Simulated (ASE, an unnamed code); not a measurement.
# ThSiO4 (I4_1/amd) (48 atoms): cost and accuracy of settings, part 3 of 3

Aim: see how far forces, energy, pressure and gap of ThSiO4 (I4_1/amd) (48 atoms) move when the settings change, and what each change costs. A setting counts as converged where the r.m.s. difference of forces stays under 1 % of the r.m.s. force.

unnamed code; Kohn-Sham DFT, PBE, norm-conserving pseudopotentials, plane waves.

The cell: 8 Th, 8 Si and 32 O. Spin–orbit coupling is left out.

So far, gap on the k-mesh (eV): step 10 (what the reference run shows) 3.84.

## (11) Local order

Bonds and neighbours are counted at the geometry of the runs.

Density 6.68 g/cm³, 13.43 Å³ an atom.

g(r), total and by pair (bins of 0.2 Å):

```csv
r (Å),total,O-O,O-Si,O-Th,Si-Si,Si-Th,Th-Th
1.40,0.92,0.00,4.14,0.00,0.00,0.00,0.00
1.60,2.19,0.00,9.90,0.00,0.00,0.00,0.00
1.80,0.00,0.00,0.00,0.00,0.00,0.00,0.00
2.00,0.00,0.00,0.00,0.00,0.00,0.00,0.00
2.20,0.00,0.00,0.00,0.00,0.00,0.00,0.00
2.40,2.41,2.85,0.00,5.15,0.00,0.00,0.00
2.60,1.62,1.10,0.00,5.08,0.00,0.00,0.00
2.80,0.00,0.00,0.00,0.00,0.00,0.00,0.00
3.00,1.02,2.29,0.00,0.00,0.00,0.00,0.00
3.20,1.20,1.89,0.00,0.00,0.00,6.44,0.00
3.40,0.59,0.00,2.65,0.00,0.00,0.00,0.00
3.60,1.40,3.10,0.08,0.00,0.00,0.00,0.00
3.80,1.45,0.00,4.37,0.00,4.27,4.00,4.80
4.00,0.46,0.00,0.00,0.00,4.15,4.41,3.62
4.20,0.49,0.22,0.00,1.78,0.00,0.00,0.00
4.40,1.43,0.64,0.90,4.24,0.00,0.00,0.00
4.60,1.00,0.80,0.69,2.25,0.00,0.00,0.00
4.80,1.68,1.73,2.74,1.37,0.00,0.00,0.00
5.00,0.83,1.27,0.00,0.00,0.00,4.71,0.00
5.20,0.55,1.20,0.00,0.00,0.00,0.30,0.00
5.40,1.47,1.59,1.17,2.22,0.00,0.00,0.00
5.60,0.47,0.56,0.98,0.00,0.00,0.00,0.00
5.80,0.26,0.04,0.79,0.00,0.23,0.58,0.93
6.00,2.84,2.67,2.11,2.00,10.62,3.06,9.96
6.20,0.47,0.31,0.69,0.61,0.81,0.00,0.82
6.40,0.97,0.90,1.57,0.80,0.80,0.00,0.80
6.60,0.40,0.90,0.00,0.00,0.00,0.00,0.00
6.80,1.08,1.36,1.40,0.74,0.00,0.00,0.00
```

Bonds by pair of elements; cutoffs follow the first minimum of g(r), held within bounds set by covalent radii, and pairs that aren't listed don't count as bonded:

```csv
pair A-B,cutoff (Å),bonds,mean length (Å),spread (Å),shortest (Å),B about A,A about B
O-Si,1.95,32,1.51,0.018,1.47,1,4
O-Th,3.18,64,2.51,0.056,2.40,2,8
```

How many atoms have how many bonded neighbours:

| element | mean | 3 | 4 | 8 |
| --- | --- | --- | --- | --- |
| O | 3 | 32 | 0 | 0 |
| Si | 4 | 0 | 8 | 0 |
| Th | 8 | 0 | 0 | 8 |

Bond angles (no mean is given where the spread exceeds 20°):

```csv
angle,count,mean (°),spread (°)
O-Th-O,224,-,-
Si-O-Th,64,-,-
O-Si-O,48,110,2.6
Th-O-Th,32,102,1
```

Oxygen atoms by the number of network formers (Si, P, Ge, B, Al, As, Ga) bound to them:

| network formers bound to O | O atoms | per cent |
| --- | --- | --- |
| 0 | 0 | 0 |
| 1 | 32 | 100 |

Network units: each former by its oxygen neighbours and how many of them bridge to another former:

```
former  O neighbours  bridging O  atoms
    Si             4           0      8
```

First main peaks of g(r), for some of the pairs, lie near 2.47 Å (O-O), 1.51 Å (O-Si), 2.50 Å (O-Th), 3.90 Å (Si-Si), 3.16 Å (Si-Th) and 3.90 Å (Th-Th). Counting bonds as in the table, all O atoms have 3, all Si atoms have 4 and all Th atoms have 8 bonded neighbours. Counting bonds to Si alone, not to Th, 0 % of the oxygens join two of these atoms and 100 % one. The commonest Si unit has 4 oxygens, 0 of them shared with other formers (8 of 8 atoms).

The surroundings of O12, which bears the longest force, nearest first, numbered as they follow in the input and with coordinates relative to it.

```csv
atom,x,y,z,distance (Å),bonds,Löwdin charge (e),Fx,Fy,Fz (eV/Å)
O12,0.00,0.00,0.00,0.00,3,-0.73,7.74,-0.02,-6.81
Si8,-1.20,-0.02,0.85,1.47,4,1.80,-2.15,0.90,1.11
O19,-2.42,-0.03,-0.05,2.42,3,-0.72,-5.44,-0.01,-5.22
O13,-1.22,1.19,1.75,2.45,3,-0.73,-0.11,5.50,5.23
O24,-1.21,-1.23,1.73,2.45,3,-0.72,-0.02,-6.35,5.71
Th1,2.35,-0.04,-0.71,2.45,8,1.39,0.13,0.49,0.24
Th28,-1.22,-0.02,-2.26,2.57,8,1.40,0.03,-0.22,-0.48
O9,2.36,1.17,1.54,3.05,3,-0.73,-0.13,5.23,-4.84
O22,2.38,-1.22,1.54,3.09,3,-0.73,-0.16,-6.94,-5.80
O34,-1.22,2.34,-1.62,3.10,3,-0.72,0.02,-6.24,-5.57
O45,-1.21,-2.37,-1.61,3.11,3,-0.72,-0.01,5.41,-4.92
O40,1.16,-0.02,-2.93,3.15,3,-0.72,-5.37,-0.12,4.82
```

The column of bonds counts only the pairs O-Si within 1.95 Å, O-Th within 3.18 Å; other neighbours, such as metal atoms beside each other in a compound, aren't counted, and periodic images can show an atom twice.

## (12) Outcome

| Item | Value |
| --- | --- |
| free energy per atom | -1107.4752 eV/atom |
| density | 6.679 g/cm³ |
| pressure | 18.14 GPa |
| r.m.s. force component | 3.708 eV/Å |
| gap (highest filled to lowest empty level) | 3.842 eV |
| wall time of the 7 DFT runs | 30 min |

In words: Tightening the reference moves its forces by 0.003 % with a cutoff of 1427 eV, within the tolerance. No finished run tests a denser k-mesh on its own, so convergence there is open. Of the other numerical variants, support functions medium (0.012 %) and cutoff 913 eV (0.031 %) stay within 1 % of the reference; cutoff 685 eV (1.1 %) and Γ point alone (4.7 %) lie over 1 %. The change to dispersion D3(BJ) moves the forces by 3.6 meV/Å r.m.s. (0.097 %). At 48 atoms the run with support functions medium takes roughly 3.9 times the time of plane waves (whose run also made extra analyses, so the like-for-like ratio is larger), in 13 SCF cycles against 12. Differences between support functions and plane waves include what basis error the plane-wave run still has.

Between filled and empty levels lie 3.84 eV on the run's k-points; the mesh holds the band edges only if they fold onto it, so the gap at this level can be narrower or closed. Counting bonds as in the table, all O atoms have 3, all Si atoms have 4 and all Th atoms have 8 bonded neighbours.

What to keep in mind: The geometry starts from published positions, was displaced at random and isn't relaxed at this level: its force components are 3.7 eV/Å r.m.s. The published positions, changed by the recipe (random displacements or longer bonds to H), lie far from the minimum at this level of theory. The pressure of 18 GPa belongs to a cell and atoms that aren't relaxed at this level.

Wall times in the study that this comes from, which may hold more runs than are used here (ThSiO4, 48 atoms), on shared hosts:

| program | run | level | k-mesh | cutoff | hardware | wall time |
| --- | --- | --- | --- | --- | --- | --- |
| ASE | building the cell | – | – | – | 1 thread of Intel Xeon at 2.80GHz (Skylake/Cascade Lake) | 0.87 s |
| unnamed code | SCF and DOS | PBE | 2×2×1 | 1142.9 eV | 4 threads of AMD EPYC 7571 | 4 min |
| unnamed code | SCF | PBE | 2×2×1 | 685 eV | 4 threads of AMD EPYC 7571 | 66 s |
| unnamed code | SCF | PBE | 2×2×1 | 913 eV | 4 threads of AMD EPYC 7571 | 1.8 min |
| unnamed code | SCF | PBE+D3(BJ) | 2×2×1 | 1142.9 eV | 4 threads of AMD EPYC 7571 | 2.6 min |
| unnamed code | SCF | PBE | 1×1×1 | 1142.9 eV | 4 threads of AMD EPYC 7571 | 38 s |
| unnamed code | SCF | PBE, medium-accuracy support functions | 2×2×1 | 1142.9 eV | 4 threads of AMD EPYC 7571 | 16 min |
| unnamed code | SCF | PBE | 2×2×1 | 1427 eV | 4 threads of AMD EPYC 7571 | 3.8 min |

[Logs are printed without paths, hosts, clocks, repeated set-up lines and the standing remarks that a program may print on its own settings, such as how far it seeks lower states.]

[Hosts, paths, dates, database ids (printed as entryN), source tags and the programs' standing remarks are cut or masked in the printed files.]
